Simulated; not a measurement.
# CaO (Fm-3m): Al_Ca, q = +1, part 2 of 2

How does the lattice of CaO (Fm-3m) respond to Al_Ca at charge +1, and which states lie at the filling edge? The model is a cell of 64 host atoms with 1 Ca taken out and 1 Al put in.

Plane-wave PAW DFT, PBE; relaxation and single points of a defect supercell at fixed charge in a uniform background.

So far: Starting point; Geometry, PBE.

**3. Single point**

Level of this step: plane-wave PAW DFT, PBE; single point of a charged defect supercell on the structure relaxed with PBE; PAW set soft_1.

The relaxed structure is kept and the sampling changed to a 2×2×2 shifted mesh. This run also reports how far each state near the gap is spread.

The sampling is now a 2×2×2 shifted mesh.

qp1.point/input.yaml

```yaml
crystal:
  checkpoint: "../qp1.relax_smeared.run"
  host: checkpoint
total_charge: 1
basis:
  ecutwfc: 420
  xc_grid: 2
hamiltonian:
  xc: pbe
  pseudopotentials: { kind: paw, paw: { folder: soft_1 } }
kpoints:
  mp_grid: { grid: [2, 2, 2], shift: [0.5, 0.5, 0.5] }
scf:
  occupations: { method: fermi_dirac, width: 0.01 }
  max_iter: 100
output:
  forces: true
  eigenvalues: true
  charged_corrections:
    epsilon: 3.79
    static_epsilon: 16.74
    defect_position: [0.5, 0.5, 0.5]
  eigenstates: { localisation: true }
  populations: true
  band_densities: [{ bands: [v1, v1] }, { bands: [c1, c1] }]
  write_density: true
  write_potential: true
  volumetric_format: npy
checkpoint:
  read: "../qp1.relax_smeared.run"
  write: "../qp1.point.run"
  compress: false
  write_wavefunctions: false
  write_every: 100000
```

The run is started by

```
dft run input.yaml --threads 4 --pin off --max-ram 7536MiB --backend cpu --events-out ev --progress --plain --runs-dir out
```

Numbers of over 12 decimals in the logs are rounded to 6 here.

Output:

```text
[...]
Warning: the atoms were moved onto the symmetric positions of the space group found under crystal.symmetry.tolerance 1.0e-5 (fractional; [...]
Warning: checkpoint.read: the run can stay near the saved state's solution: 33 site(s) moved relative to the saved geometry (max |Δs| = 2.454e-6 fractional); [...]
crystal.checkpoint: the structure is that of <dir>, a `relax` run, at its step 10: its result, under pbe at a charge of 1 e; 64 atoms read, 0 with a starting moment; crystal.structure_sha256 for this input is
[...]
Crystal: 64 atoms, lattice volume = 901.547 Å³
Basis set: ecut = 420 eV, 17557 PW (Γ), exchange–correlation on 144×144×144 points (8 copies of the dense FFT grid, shifted against one another)
Bands: 316, of which v1, the nominal top of the filled ones, is band 252 counted from 1 (251 counted from 0)
Symmetry: 2 space group operations
[...]
k-points: 3 of 8 (time reversal used)
[...]
iter 1 solved again at ethr=1.55e-5 eV; its pass at ethr=3.10e-3 eV (dr2=7.80e-2 eV) is discarded
[...]
SCF iter   8: F=-75135.890055 eV  HF=-75135.890055 eV  |F-HF|=5.68e-10  |Δ(HF+E_count)|=   4.89e-9  Δρ=1.55e-6  dr2=1.97e-8  ethr=1.98e-11  ⟨swp⟩=7.0  Hψ=4833  notcnv=0
SCF 1 converged in 8 iterations: F = -75135.890055 eV  dr2 = 1.97e-8
[...]
SCF converged after 8 iterations
Free energy (F): -75135.890055 eV
[...]
Internal energy: -75135.890055 eV  (E = F + TS)
E sigma→0 (E₀):  -75135.890055 eV
Fermi energy:    9.421424 eV
[...]
--- Forces (eV/Å), atoms counted from 1 ---
  atom   1  Ca     0.01562195     0.00002839    -0.01562195
  atom   2  Ca     0.01685699    -0.01886579     0.00494404
  [... 28 atoms left out ...]
  atom  31  O     -0.11718652    -0.00041423     0.00123474
  [... 12 atoms left out ...]
  atom  44  Ca     0.02145518     0.02190574    -0.00514773
  [... 1 atom left out ...]
  atom  46  O     -0.00746134    -0.11503733     0.00746134
  [... 4 atoms left out ...]
  atom  51  Ca     0.06302175     0.00010688    -0.06302175
  [... 1 atom left out ...]
  atom  53  O     -0.01951334    -0.00044377     0.10499636
  [... 3 atoms left out ...]
  atom  57  Al     0.02341552    -0.00024773    -0.02341552
  [... 2 atoms left out ...]
  atom  60  Ca     0.02099243    -0.02076068    -0.00521717
  atom  61  O     -0.00123474    -0.00041423     0.11718652
  atom  62  O     -0.00720223     0.11368954     0.00720223
  atom  63  O     -0.10499636    -0.00044377     0.01951334
  [... 1 atom left out ...]
  max |Σ_I F_I| component: 1.13e-5 eV/Å
--- Charged-cell corrections in eV (Makov–Payne, q = +1.000 e, ε = 3.790 of the electrons, 16.740 with the ions) ---
[...]
E_corr1          = +0.557945  (monopole, q²α_M/2εL)
  F Makov-Payne    = n/a  (the rows are of the electrons' constant alone; dft place-levels tells what screens the charge)
[...]
--- Band table (eV) ---
[...]
[... further k-points left out ...]
--- Löwdin populations: 64 sites ---
  site symbol       q [e]
     0     Ca      8.3565
     1     Ca      8.3557
  [... 28 atoms left out ...]
    30      O      7.1478
  [... 12 atoms left out ...]
    43     Ca      8.3473
  [... 1 atom left out ...]
    45      O      7.1257
  [... 4 atoms left out ...]
    50     Ca      8.3481
  [... 1 atom left out ...]
    52      O      7.2847
  [... 3 atoms left out ...]
    56     Al      2.0341
  [... 2 atoms left out ...]
    59     Ca      8.3473
    60      O      7.1478
    61      O      7.1258
    62      O      7.2847
  [... 1 atom left out ...]
  spilling = 0.018954 (of n_electrons = 504.000000)
--- Band densities, each state counted as filled ---
  window                                       electrons  max residual (eV)  cut levels
  bands: [v1, v1]                               2.000000             2.6e-9           0
  bands: [c1, c1]                               2.000000             1.9e-4           0
```

Wall time 91 s (4 threads of Arm Neoverse V1, shared host); peak memory 3.9 GiB; 5.9 min of CPU time.

Under PBE at a 2×2×2 shifted mesh the largest force component on this structure is 0.12 eV/Å, so it isn't at rest in these settings.

States next to the filling edge at the first k-point, on the run's own zero (eigenstates.tsv). The participation number counts the atoms that a state is spread over, of 64; bands count from 0.

```
spin  band  energy (eV)  occupation  participation  largest share on  share
both   246        7.033        2.00           20.3               O63   0.11
both   247        7.077        2.00           27.7               O39   0.07
both   248        7.096        2.00           25.7               O53   0.09
both   249        7.101        2.00           31.1               O63   0.05
both   250        7.243        2.00           30.3                O5   0.05
both   251        7.252        2.00           29.8               O21   0.06
both   252       11.589        0.00           50.4              Ca41   0.05
both   253       11.622        0.00           48.7              Ca41   0.06
both   254       11.663        0.00           52.6              Ca41   0.03
both   255       11.831        0.00           14.1              Ca41   0.20
both   256       12.072        0.00           48.1              Ca41   0.06
```

Under PBE at the first k-point of a 2×2×2 shifted mesh, the highest filled state is spread over 30 of 64 atoms, and the lowest empty one, 4.34 eV above it, is spread over 50 of 64 atoms.

Valence electrons by atom (Löwdin), nearest atoms first, with the excess over far atoms of the same element, which can also hold differences between inequivalent host sites (the log counts sites from 0):

| atom | distance from the centre (Å) | electrons | excess |
| --- | --- | --- | --- |
| Al57 | 0.44 | 2.034 | - |
| O46 | 1.84 | 7.126 | -0.201 |
| O62 | 1.85 | 7.126 | -0.201 |
| O61 | 2.16 | 7.148 | -0.179 |
| O31 | 2.16 | 7.148 | -0.179 |
| O63 | 2.59 | 7.285 | -0.042 |
| O53 | 2.59 | 7.285 | -0.042 |
| Ca51 | 3.35 | 8.348 | -0.008 |

Smooth density of the highest filled band in the ac plane at fractional y = 0.500, through the centre, with atoms of Ca and O and Al within 0.45 Å of it.

Values in units of 1e-2 Å⁻³, 13 rows by 16 columns, each cell a mean:
```
0.1 0.0 0.2 1.0 2.5 0.7 0.1 0.1 0.1 0.0 0.2 1.8 7.1 1.4 0.2 0.1
0.2 0.0 0.0 0.0 0.1 0.1 0.0 0.0 0.0 0.0 0.0 0.2 0.5 0.2 0.0 0.1
2.2 0.2 0.0 0.0 0.0 0.0 0.0 0.3 0.1 0.0 0.0 0.0 0.1 0.0 0.2 1.8
4.0 0.5 0.1 0.0 0.0 0.0 0.1 0.9 1.0 0.1 0.0 0.1 0.1 0.0 0.1 1.5
0.4 0.2 0.0 0.0 0.0 0.0 0.0 0.1 0.2 0.1 0.0 0.1 0.1 0.0 0.0 0.2
0.1 0.0 0.0 0.2 0.5 0.1 0.0 0.0 0.0 0.0 0.2 1.8 2.7 0.3 0.1 0.0
0.1 0.1 0.0 0.2 1.1 0.5 0.1 0.0 0.0 0.0 0.2 2.4 7.6 2.5 0.3 0.1
0.1 0.0 0.0 0.0 0.1 0.1 0.0 0.0 0.0 0.0 0.0 0.2 1.3 0.8 0.1 0.1
0.9 0.1 0.0 0.0 0.0 0.0 0.2 0.6 0.3 0.0 0.0 0.0 0.1 0.1 0.2 1.3
9.1 1.6 0.1 0.1 0.1 0.1 0.7 5.5 4.6 0.7 0.1 0.1 0.1 0.1 0.6 6.1
3.4 1.2 0.1 0.0 0.0 0.0 0.2 1.3 4.7 1.2 0.1 0.1 0.1 0.0 0.1 0.6
0.2 0.1 0.0 0.2 0.1 0.0 0.0 0.1 0.3 0.1 0.1 0.6 0.5 0.1 0.0 0.1
0.1 0.1 0.3 2.8 2.9 0.6 0.0 0.1 0.1 0.1 0.6 6.3 5.4 0.6 0.1 0.1
```
Columns run along a (9.7 Å), rows up along c (9.7 Å). Atoms in or near the plane, at fractional coordinates: Ca at (0.00, 0.00), Ca at (0.25, 0.25), O at (0.00, 0.25), O at (0.25, 0.00), Ca at (0.00, 0.50), Ca at (0.24, 0.76), O at (0.00, 0.75), O at (0.28, 0.50), Ca at (0.50, 0.00), Ca at (0.74, 0.25), O at (0.50, 0.23), O at (0.75, 0.00), Al at (0.47, 0.53), Ca at (0.75, 0.75) and more.

Smooth density of the lowest empty band in the ac plane at fractional y = 0.500, through the centre, with atoms of Ca and O and Al within 0.45 Å of it.

Ten steps, logarithmic in the rise over the least value, from '0' (0.06 × 1e-3 Å⁻³) to '9' (7.33 × 1e-3 Å⁻³), each cell a mean:
```
985204764114799731377521368
665311332224567653134312355
134432123333224554311233332
112344455432102445543443322
531247887421221134678753124
762148997301465113699962136
742357997423676301589974347
422345565434564212466764445
112333123334431012321344443
343321023443211111110233455
874211355432101211133444578
985201577421012210257753479
986421465211123310147642268
666542122101222221013211346
234554201111111122221122333
212455533321100023444432222
651247886421243113688742114
873137998410377312699851136
743237998522576312589863357
412345677533564112456654445
112333234433432122211344443
333331134444553332102344455
864323455446887532225544578
985125776325999732467742479
```
Columns run along a (9.7 Å), rows up along c (9.7 Å). Atoms in or near the plane, at fractional coordinates: Ca at (0.00, 0.00), Ca at (0.25, 0.25), O at (0.00, 0.25), O at (0.25, 0.00), Ca at (0.00, 0.50), Ca at (0.24, 0.76), O at (0.00, 0.75), O at (0.28, 0.50), Ca at (0.50, 0.00), Ca at (0.74, 0.25), O at (0.50, 0.23), O at (0.75, 0.00), Al at (0.47, 0.53), Ca at (0.75, 0.75) and more.

Electrostatic potential energy in the ac plane at fractional y = 0.500, through the centre, with atoms of Ca and O and Al within 0.45 Å of it. With pseudopotentials it is smooth inside the atoms' cores, unlike the true potential.

Values in eV, 13 rows by 16 columns, each cell a mean:
```
-32  -2  10  -7 -15   7   3 -27 -35  -5  10  -9 -16   8   3 -26
  7   9   9   5   4   9   9   6   5   8   9   8   7   9  10   7
-14   8   0 -34 -36  -3  10   2   0  10   4 -23 -33  -4  10  -5
-26   5   0 -36 -39  -3   8 -24 -28   6   2 -36 -47 -10   9 -14
  8  10   8   4   3   8   7  -4  -3  10   9   2  -1   7  10   9
-22   0  10   6  -9   1  -2   4  -3   5  11   6  -6   7   6 -15
-51 -11   9  -3 -31 -12  -2   2  -4   5  12  -8 -31  -5   1 -41
-10   3  10  10   5   9   8   4   7  11  12   9   3  10   8  -5
  3  11   8  -4  -9   4  11  11  11  12   6  -9 -11   4  11   8
-30   2   2 -39 -51 -13   8 -15 -24   5  -2 -45 -49  -8  10 -17
 -5  10   6 -15 -24  -1  10  -6 -13   8   5 -14 -17   3  11   3
 -1   7  10   9   8  10   9   3   1   7  10  10   9  11   8   1
-45  -7   9 -13 -23   5   2 -35 -44  -8   9 -13 -22   6   1 -39
```
Columns run along a (9.7 Å; values clipped at the 3rd and 97th percentile), rows up along c (9.7 Å). Atoms in or near the plane, at fractional coordinates: Ca at (0.00, 0.00), Ca at (0.25, 0.25), O at (0.00, 0.25), O at (0.25, 0.00), Ca at (0.00, 0.50), Ca at (0.24, 0.76), O at (0.00, 0.75), O at (0.28, 0.50), Ca at (0.50, 0.00), Ca at (0.74, 0.25), O at (0.50, 0.23), O at (0.75, 0.00), Al at (0.47, 0.53), Ca at (0.75, 0.75) and more.

From the caveats of place-levels on the PBE run of this state at a 2×2×2 shifted mesh, each cut to its opening words:

- charge +1: it parts from the run at its places by a charge that spreads by about 3.8 Å along one vector (1.7 Å or more is wide), by its potential at epsilon 3.79, taken [...]
- charge +1: its displacements don't fall off away from the defect: farther atoms stand 0.032 Å off the host's places

**4. Outcome**

- charge: +1
- total moment: none, the run has no spin polarisation
- energy gained in the first finished relaxation of this state as set up: 2.42 eV, from the randomly displaced start
- largest displacement from the ideal sites: 0.57 Å
- neighbours of Al57: O 1.86, O 1.86, O 1.90, O 1.90, O 2.92, O 2.92 Å
- move of Al57 off its site: 0.44 Å
- highest filled state at the first k-point: spread over 30 of 64 atoms
- lowest empty state at the first k-point: 4.34 eV above it, spread over 50 of 64 atoms

At charge +1 the cell relaxes by 2.42 eV from its start (a figure that depends in part on that start) in its first finished relaxation; after the last one (PBE) atoms stand up to 0.57 Å from the ideal sites; at the first k-point the highest filled state is spread over 30 of 64 atoms and the lowest empty one lies 4.34 eV above it. place-levels (PBE) holds charge +1 at 0 μB. The energy fell by 2.417 eV from the randomly displaced start; against the sites as typed, O46 ends farthest off, by 0.57 Å, once the mean shift is taken out. Against a neutral run at the same places, place-levels reads the difference in charge as wide (3.82 Å where it is widest against the cell, wide from 1.67 Å); the carrier so read can be that of either run. Limits: PBE makes the gap too small and tends to spread out bound carriers; force components of up to 0.12 eV/Å remain in a run at the final settings.

[Logs are printed without paths, hosts, clocks, repeated set-up lines and the standing remarks that a program may print on its own settings, such as how far it seeks lower states.]

[Hosts, paths, dates, database ids (printed as entryN), source tags and the programs' standing remarks are cut or masked in the printed files.]

[A defect's name tells the site on which it was built; relaxed atoms can leave that site.]

[For some hosts the program warned that the k-mesh of the response run may be too coarse for force constants and the static dielectric constant; such warnings are not shown here.]
